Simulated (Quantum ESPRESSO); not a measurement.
# KFeF3: which magnetic order is lowest, part 2 of 2

Aim: find out which collinear order of KFeF3 costs least.

Quantum ESPRESSO 7.5; PBEsol with U = 4.5 eV on Fe d (ortho-atomic projectors); plane waves with GBRV 1.5 PBEsol potentials, no spin-orbit coupling.

So far, absolute magnetization (μB): step 2 (run 1 (ferro +)) 4.03.

## Step 3: Start 2: antiferro q=(1/2,1/2,1/2) +−

This order needs a doubled cell of 10 atoms. The wavevector q is in fractions of the reciprocal vectors of the crystal's primitive cell, as the cells of these inputs are built from it; moments change sign between cells as cos(2π q·R).

The input, pw.in:

```
&CONTROL
  calculation = 'scf'
  prefix = 'pwscf'
  outdir = './tmp'
  pseudo_dir = './pseudo'
  disk_io = 'nowf'
/
&SYSTEM
  ibrav = 0
  celldm(1) = 8
  nat = 10
  ntyp = 4
  ecutwfc = 40
  ecutrho = 280
  nbnd = 60
  occupations = 'smearing'
  smearing = 'fd'
  degauss = 0.00367493
  nspin = 2
  starting_magnetization(1) = 0
  starting_magnetization(2) = 0.25
  starting_magnetization(3) = -0.25
  starting_magnetization(4) = 0
/
&ELECTRONS
  conv_thr = 2d-08
  electron_maxstep = 150
  mixing_beta = 0.3
/
ATOMIC_SPECIES
K      39.0983 k_pbesol_v1.4.uspp.F.UPF
Fe1    55.8450 fe_pbesol_v1.5.uspp.F.UPF
Fe2    55.8450 fe_pbesol_v1.5.uspp.F.UPF
F      18.9984 f_pbesol_v1.4.uspp.F.UPF
CELL_PARAMETERS alat
   1.9463234220583    0.0000000000000    0.0000000000000
   0.9731617110292    0.9731617110292    0.0000000000000
   0.9731617110292    0.0000000000000    0.9731617110292
ATOMIC_POSITIONS crystal
K       0.7500000000    0.5000000000    0.5000000000
K       0.2500000000    0.5000000000    0.5000000000
Fe1     0.0000000000    0.0000000000    0.0000000000
Fe2     0.5000000000    0.0000000000    0.0000000000
F       0.2500000000    0.0000000000    0.0000000000
F       0.7500000000    0.0000000000    0.0000000000
F       0.7500000000    0.5000000000    0.0000000000
F       0.2500000000    0.5000000000    0.0000000000
F       0.7500000000    0.0000000000    0.5000000000
F       0.2500000000    0.0000000000    0.5000000000
K_POINTS automatic
3 6 6 0 0 0
HUBBARD {ortho-atomic}
U Fe1-3d 4.5000
U Fe2-3d 4.5000
```

Started as:

```
OMP_NUM_THREADS=1 mpirun -n 4 pw.x -nk 4 -in pw.in > pw.out
```

The program printed:

```text
[banner, memory and clock lines left out]
Program PWSCF v.7.5 starts

     Message from routine setup:
     using ibrav=0 with symmetry is DISCOURAGED, use correct ibrav instead

     bravais-lattice index     =            0
     lattice parameter (alat)  =       8.0000  a.u.
     unit-cell volume          =     943.7457 (a.u.)^3
     number of atoms/cell      =           10
     number of atomic types    =            4
     number of electrons       =        92.00
     number of Kohn-Sham states=           60
     kinetic-energy cutoff     =      40.0000  Ry
     charge density cutoff     =     280.0000  Ry
     scf convergence threshold =      2.0E-08
     mixing beta               =       0.3000
     number of iterations used =            8  plain     mixing
     Exchange-correlation= SLA  PW   PSX  PSC
                           (   1   4  10   8   0   0   0)
     Hubbard projectors: ortho-atomic
     Hubbard parameters of DFT+U (Dudarev formulation) in eV:
     U(Fe1-3d) =  4.5000
     U(Fe2-3d) =  4.5000

     Internal variables: lda_plus_u =T, lda_plus_u_kind = 0

     Internal variables: orbital_resolved =F, hub_pot_fix =F, apply_U = F

     celldm(1)=   8.000000  celldm(2)=   0.000000  celldm(3)=   0.000000
     celldm(4)=   0.000000  celldm(5)=   0.000000  celldm(6)=   0.000000

     crystal axes: (cart. coord. in units of alat)
               a(1) = (   1.946323   0.000000   0.000000 )
               a(2) = (   0.973162   0.973162   0.000000 )
               a(3) = (   0.973162   0.000000   0.973162 )

     reciprocal axes: (cart. coord. in units 2 pi/alat)
               b(1) = (  0.513789 -0.513789 -0.513789 )
               b(2) = (  0.000000  1.027578  0.000000 )
               b(3) = (  0.000000  0.000000  1.027578 )

     PseudoPot. # 1 for K  read from file:
     k_pbesol_v1.4.uspp.F.UPF
     Pseudo is Ultrasoft + core correction, Zval =  9.0

     PseudoPot. # 2 for Fe read from file:
     fe_pbesol_v1.5.uspp.F.UPF
     Pseudo is Ultrasoft + core correction, Zval = 16.0

     PseudoPot. # 3 for Fe read from file:
     fe_pbesol_v1.5.uspp.F.UPF
     Pseudo is Ultrasoft + core correction, Zval = 16.0

     PseudoPot. # 4 for F  read from file:
     f_pbesol_v1.4.uspp.F.UPF
     Pseudo is Ultrasoft, Zval =  7.0

     atomic species   valence    mass     pseudopotential
     K                 9.00    39.09830     K ( 1.00)
     Fe1              16.00    55.84500     Fe( 1.00)
     Fe2              16.00    55.84500     Fe( 1.00)
     F                 7.00    18.99840     F ( 1.00)

     Starting magnetic structure
     atomic species   magnetization
     K               0.000
     Fe1             0.250
     Fe2            -0.250
     F               0.000

     48 Sym. Ops., with inversion, found

   Cartesian axes

     site n.     atom                  positions (alat units)
         1        K      tau(   1) = (   2.4329043   0.4865809   0.4865809  )
         2        K      tau(   2) = (   1.4597426   0.4865809   0.4865809  )
         3        Fe1    tau(   3) = (   0.0000000   0.0000000   0.0000000  )
         4        Fe2    tau(   4) = (   0.9731617   0.0000000   0.0000000  )
         5        F      tau(   5) = (   0.4865809   0.0000000   0.0000000  )
         6        F      tau(   6) = (   1.4597426   0.0000000   0.0000000  )
         7        F      tau(   7) = (   1.9463234   0.4865809   0.0000000  )
         8        F      tau(   8) = (   0.9731617   0.4865809   0.0000000  )
         9        F      tau(   9) = (   1.9463234   0.0000000   0.4865809  )
        10        F      tau(  10) = (   0.9731617   0.0000000   0.4865809  )

     number of k points=    10  Fermi-Dirac smearing, width (Ry)=  0.0037
                       cart. coord. in units 2pi/alat
        k(    1) = (   0.0000000   0.0000000   0.0000000), wk =   0.0092593
        k(    2) = (   0.0000000   0.0000000   0.1712631), wk =   0.0555556
        k(    3) = (   0.0000000   0.0000000   0.3425261), wk =   0.0555556
        k(    4) = (   0.0000000   0.0000000  -0.5137892), wk =   0.0277778
        k(    5) = (   0.0000000   0.1712631   0.1712631), wk =   0.1111111
        [... 5 further k-points ...]

     Dense  grid:    74825 G-vectors     FFT dimensions: (  90,  60,  60)

     Smooth grid:    32311 G-vectors     FFT dimensions: (  64,  45,  45)

     Check: negative core charge=   -0.000021
     Generating pointlists ...
     new r_m :   0.2839 (alat units)  2.2708 (a.u.) for type    1
     new r_m :   0.2007 (alat units)  1.6057 (a.u.) for type    2
     new r_m :   0.2007 (alat units)  1.6057 (a.u.) for type    3
     new r_m :   0.2007 (alat units)  1.6057 (a.u.) for type    4

     Initial potential from superposition of free atoms

     starting charge      88.9927, renormalised to      92.0000

     STARTING HUBBARD OCCUPATIONS:

     =================== HUBBARD OCCUPATIONS ===================
     ------------------------ ATOM    3 ------------------------
     Tr[ns(  3)] (up, down, total) =   5.00000  0.00000  5.00000
     Atomic magnetic moment for atom   3 =   5.00000
     [... lines left out ...]
     ------------------------ ATOM    4 ------------------------
     Tr[ns(  4)] (up, down, total) =   0.00000  5.00000  5.00000
     Atomic magnetic moment for atom   4 =  -5.00000
     [... lines left out ...]
     Number of occupied Hubbard levels =   10.0000

     Atomic wfc used for Hubbard projectors are orthogonalized

     Starting wfcs are   66 randomized atomic wfcs

     Self-consistent Calculation

     iteration #  1     ecut=    40.00 Ry     beta= 0.30
     Davidson diagonalization with overlap
     ethr =  1.00E-02,  avg # of iterations =  6.7

     =================== HUBBARD OCCUPATIONS ===================
     ------------------------ ATOM    3 ------------------------
     Tr[ns(  3)] (up, down, total) =   4.95710  0.97599  5.93310
     Atomic magnetic moment for atom   3 =   3.98111
     [... lines left out ...]
     ------------------------ ATOM    4 ------------------------
     Tr[ns(  4)] (up, down, total) =   0.96572  4.95691  5.92263
     Atomic magnetic moment for atom   4 =  -3.99119
     [... lines left out ...]
     Number of occupied Hubbard levels =   11.8557

     Threshold (ethr) on eigenvalues was too large:
     Diagonalizing with lowered threshold

     Davidson diagonalization with overlap
     ethr =  3.62E-04,  avg # of iterations =  5.0

     total energy              =    -905.66712025 Ry
     estimated scf accuracy    <       0.35995394 Ry

     total magnetization       =     0.00 Bohr mag/cell
     absolute magnetization    =     8.08 Bohr mag/cell

     iteration #  2     ecut=    40.00 Ry     beta= 0.30
     Davidson diagonalization with overlap
     ethr =  3.91E-04,  avg # of iterations =  3.1

     total energy              =    -905.72216682 Ry
     estimated scf accuracy    <       0.12920700 Ry

     total magnetization       =    -0.22 Bohr mag/cell
     absolute magnetization    =     7.61 Bohr mag/cell

     [... further iterations left out ...]

     iteration # 16     ecut=    40.00 Ry     beta= 0.30
     Davidson diagonalization with overlap
     ethr =  1.87E-10,  avg # of iterations =  1.6

     total energy              =    -905.73358078 Ry
     estimated scf accuracy    <       0.00000168 Ry

     total magnetization       =     0.00 Bohr mag/cell
     absolute magnetization    =     7.69 Bohr mag/cell

     iteration # 17     ecut=    40.00 Ry     beta= 0.30
     Davidson diagonalization with overlap
     ethr =  1.87E-10,  avg # of iterations =  1.1

     Magnetic moment per site  (integrated on atomic sphere of radius R)
     atom   1 (R=0.284)  charge=  7.6783  magn=  0.0000
     atom   2 (R=0.284)  charge=  7.6783  magn=  0.0000
     atom   3 (R=0.201)  charge= 13.3302  magn=  3.4618
     atom   4 (R=0.201)  charge= 13.3304  magn= -3.4617
     atom   5 (R=0.201)  charge=  6.6140  magn=  0.0000
     atom   6 (R=0.201)  charge=  6.6140  magn=  0.0000
     atom   7 (R=0.201)  charge=  6.6140  magn=  0.0000
     atom   8 (R=0.201)  charge=  6.6140  magn=  0.0000
     atom   9 (R=0.201)  charge=  6.6140  magn=  0.0000
     atom  10 (R=0.201)  charge=  6.6140  magn=  0.0000

     End of self-consistent calculation

     =================== HUBBARD OCCUPATIONS ===================
     ------------------------ ATOM    3 ------------------------
     Tr[ns(  3)] (up, down, total) =   4.96318  1.18290  6.14608
     Atomic magnetic moment for atom   3 =   3.78027
     [... lines left out ...]
     ------------------------ ATOM    4 ------------------------
     Tr[ns(  4)] (up, down, total) =   1.18309  4.96318  6.14627
     Atomic magnetic moment for atom   4 =  -3.78009
     [... lines left out ...]
     Number of occupied Hubbard levels =   12.2924

     [... lines left out ...]
     the Fermi energy is     8.7064 ev

!    total energy              =    -905.73358079 Ry
     estimated scf accuracy    <       0.00000001 Ry
     smearing contrib. (-TS)   =      -0.01380989 Ry
     internal energy E=F+TS    =    -905.71977090 Ry

     The total energy is F=E-TS. E is the sum of the following terms:
     one-electron contribution =    -574.15560198 Ry
     hartree contribution      =     328.80586899 Ry
     xc contribution           =    -131.41519567 Ry
     ewald contribution        =    -529.23642962 Ry
     Hubbard energy            =       0.28158739 Ry

     total magnetization       =     0.00 Bohr mag/cell
     absolute magnetization    =     7.69 Bohr mag/cell

     convergence has been achieved in  17 iterations
```

The job ended after 67 s (4 MPI ranks of Intel Xeon Platinum 8488C (Sapphire Rapids), shared host; peak memory 0.87 GiB; 4.4 min of CPU time).

Spin moment in the atom's sphere by atom:

| atom | spin moment in the atom's sphere (μB) |
| --- | --- |
| K1 | 0.00 |
| K2 | 0.00 |
| Fe3 | 3.46 |
| Fe4 | -3.46 |
| F5 | 0.00 |
| F6 | 0.00 |
| F7 | 0.00 |
| F8 | 0.00 |
| F9 | 0.00 |
| F10 | 0.00 |

Numbers from this step:

```
smearing term TS       : 0.1879 eV
magnetization          : 0 μB
absolute magnetization : 7.688 μB
final state            : antiferromagnetic
```

## Step 4: Run 3 (antiferro q=(0,1/2,1/2) +−)

This order needs a doubled cell of 10 atoms.

The input, pw.in:

```
&CONTROL
  calculation = 'scf'
  prefix = 'pwscf'
  outdir = './tmp'
  pseudo_dir = './pseudo'
  disk_io = 'nowf'
/
&SYSTEM
  ibrav = 0
  celldm(1) = 8
  nat = 10
  ntyp = 4
  ecutwfc = 40
  ecutrho = 280
  nbnd = 60
  occupations = 'smearing'
  smearing = 'fd'
  degauss = 0.00367493
  nspin = 2
  starting_magnetization(1) = 0
  starting_magnetization(2) = 0.25
  starting_magnetization(3) = -0.25
  starting_magnetization(4) = 0
/
&ELECTRONS
  conv_thr = 2d-08
  electron_maxstep = 150
  mixing_beta = 0.3
/
ATOMIC_SPECIES
K      39.0983 k_pbesol_v1.4.uspp.F.UPF
Fe1    55.8450 fe_pbesol_v1.5.uspp.F.UPF
Fe2    55.8450 fe_pbesol_v1.5.uspp.F.UPF
F      18.9984 f_pbesol_v1.4.uspp.F.UPF
CELL_PARAMETERS alat
   0.9731617110292    0.0000000000000    0.0000000000000
   0.0000000000000    1.9463234220583    0.0000000000000
   0.0000000000000    0.9731617110292    0.9731617110292
ATOMIC_POSITIONS crystal
K       0.5000000000    0.0000000000    0.5000000000
K       0.5000000000    0.5000000000    0.5000000000
Fe1     0.0000000000    0.0000000000    0.0000000000
Fe2     0.0000000000    0.5000000000    0.0000000000
F       0.5000000000    0.0000000000    0.0000000000
F       0.5000000000    0.5000000000    0.0000000000
F       0.0000000000    0.2500000000    0.0000000000
F       0.0000000000    0.7500000000    0.0000000000
F       0.0000000000    0.7500000000    0.5000000000
F       0.0000000000    0.2500000000    0.5000000000
K_POINTS automatic
6 3 6 0 0 0
HUBBARD {ortho-atomic}
U Fe1-3d 4.5000
U Fe2-3d 4.5000
```

The program printed:

```text
     [... lines left out ...]
Program PWSCF v.7.5 starts
     [... lines left out ...]
     number of atoms/cell      =           10
     [... lines left out ...]
     number of electrons       =        92.00
     number of Kohn-Sham states=           60
     kinetic-energy cutoff     =      40.0000  Ry
     charge density cutoff     =     280.0000  Ry
     scf convergence threshold =      2.0E-08
     [... lines left out ...]
     16 Sym. Ops., with inversion, found
     [... lines left out ...]
     number of k points=    24  Fermi-Dirac smearing, width (Ry)=  0.0037
     [... lines left out ...]
     iteration # 14     ecut=    40.00 Ry     beta= 0.30
     [... lines left out ...]
     Magnetic moment per site  (integrated on atomic sphere of radius R)
     atom   1 (R=0.284)  charge=  7.6780  magn=  0.0000
     atom   2 (R=0.284)  charge=  7.6780  magn=  0.0000
     atom   3 (R=0.201)  charge= 13.3294  magn=  3.4685
     atom   4 (R=0.201)  charge= 13.3295  magn= -3.4684
     atom   5 (R=0.201)  charge=  6.6076  magn=  0.0725
     atom   6 (R=0.201)  charge=  6.6076  magn= -0.0725
     atom   7 (R=0.201)  charge=  6.6166  magn= -0.0000
     atom   8 (R=0.201)  charge=  6.6166  magn= -0.0000
     atom   9 (R=0.201)  charge=  6.6167  magn= -0.0000
     atom  10 (R=0.201)  charge=  6.6167  magn= -0.0000
     [... lines left out ...]
     Tr[ns(  3)] (up, down, total) =   4.96439  1.18371  6.14810
     [... lines left out ...]
     Tr[ns(  4)] (up, down, total) =   1.18385  4.96439  6.14824
     [... lines left out ...]
     the Fermi energy is     8.0272 ev
!    total energy              =    -905.79203644 Ry
     estimated scf accuracy    <       0.00000002 Ry
     smearing contrib. (-TS)   =      -0.00376317 Ry
     [... lines left out ...]
     total magnetization       =     0.00 Bohr mag/cell
     absolute magnetization    =     7.82 Bohr mag/cell
     convergence has been achieved in  14 iterations
```

It took 81 s on 4 MPI ranks; peak memory 0.91 GiB; 5.4 min of CPU time.

Spin moment in the atom's sphere by atom:

| atom | spin moment in the atom's sphere (μB) |
| --- | --- |
| K1 | 0.00 |
| K2 | 0.00 |
| Fe3 | 3.47 |
| Fe4 | -3.47 |
| F5 | 0.07 |
| F6 | -0.07 |
| F7 | 0.00 |
| F8 | 0.00 |
| F9 | 0.00 |
| F10 | 0.00 |

Numbers from this step:

```yaml
smearing_term_ts: 0.05120 eV
magnetization: 0 μB
absolute_magnetization: 7.816 μB
final_state: antiferromagnetic
```

## Step 5: The states side by side

An order is kept where moments of 0.15 μB or more survive with the typed signs; meshes match where a doubled cell samples the same k points as the first cell.

Orders:

| start | final state | typed order kept | energy over the lowest (meV a seeded atom) | largest site moment (μB) | net moment (μB a cell of the first run) | mesh matched | CPU time (s) |
| --- | --- | --- | --- | --- | --- | --- | --- |
| ferro + | ferromagnetic | yes | 288.7 | 3.494 | 4 | yes | 50.33 |
| antiferro q=(1/2,1/2,1/2) +- | antiferromagnetic | yes | 397.7 | 3.462 | 0 | yes | 265.6 |
| antiferro q=(0,1/2,1/2) +- | antiferromagnetic | yes | 0 | 3.468 | 0 | yes | 323.7 |

## Step 6: Fillings of the first corrected shells

| start | type | spin | occupation numbers |
| --- | --- | --- | --- |
| ferro + | Fe | up | 0.993 0.993 0.993 0.995 0.995 |
| ferro + | Fe | down | 0.066 0.066 0.348 0.348 0.348 |
| antiferro q=(1/2,1/2,1/2) +- | Fe1 | up | 0.992 0.992 0.992 0.993 0.993 |
| antiferro q=(1/2,1/2,1/2) +- | Fe1 | down | 0.074 0.074 0.345 0.345 0.345 |
| antiferro q=(1/2,1/2,1/2) +- | Fe2 | up | 0.074 0.074 0.345 0.345 0.345 |
| antiferro q=(1/2,1/2,1/2) +- | Fe2 | down | 0.992 0.992 0.992 0.993 0.993 |
| antiferro q=(0,1/2,1/2) +- | Fe1 | up | 0.992 0.992 0.993 0.994 0.994 |
| antiferro q=(0,1/2,1/2) +- | Fe1 | down | 0.023 0.066 0.077 0.509 0.509 |
| antiferro q=(0,1/2,1/2) +- | Fe2 | up | 0.023 0.066 0.077 0.509 0.509 |
| antiferro q=(0,1/2,1/2) +- | Fe2 | down | 0.992 0.992 0.993 0.994 0.994 |

## Step 7: What came out

| Quantity | Value |
| --- | --- |
| moments, largest by run | 3.49, 3.46, 3.47 μB |
| spread of the energies of the runs with moments | 398 meV a seeded atom |

In words: Under a U these runs seem to end in unlike orbital states: the fillings of their corrected shells differ, or their energies lie too far apart for exchange alone. The differences are then no exchange energies, and the ranking says little of the magnetic order. Seeding all runs from one set of occupation matrices is the usual remedy. The smearing term is large for its width, so states at the Fermi level are partly filled: at this level the cell is a metal or has a gap of a few widths at most. Degenerate orbitals of a corrected shell are partly filled. Whether a state of lower symmetry lies under this one was not tested; under a U it often does.

[Logs and program files are shortened in this print: banners, set-up blocks, solver, clock and traceback lines can be left out without a mark of their own.]

[Logs are printed without paths, hosts, clocks, repeated set-up lines and the standing remarks that a program may print on its own settings, such as how far it seeks lower states.]

[Hosts, paths, dates, database ids (printed as entryN), source tags and the programs' standing remarks are cut or masked in the printed files.]

[Where a cell is said to come from a database of computed structures, the database is the Materials Project.]
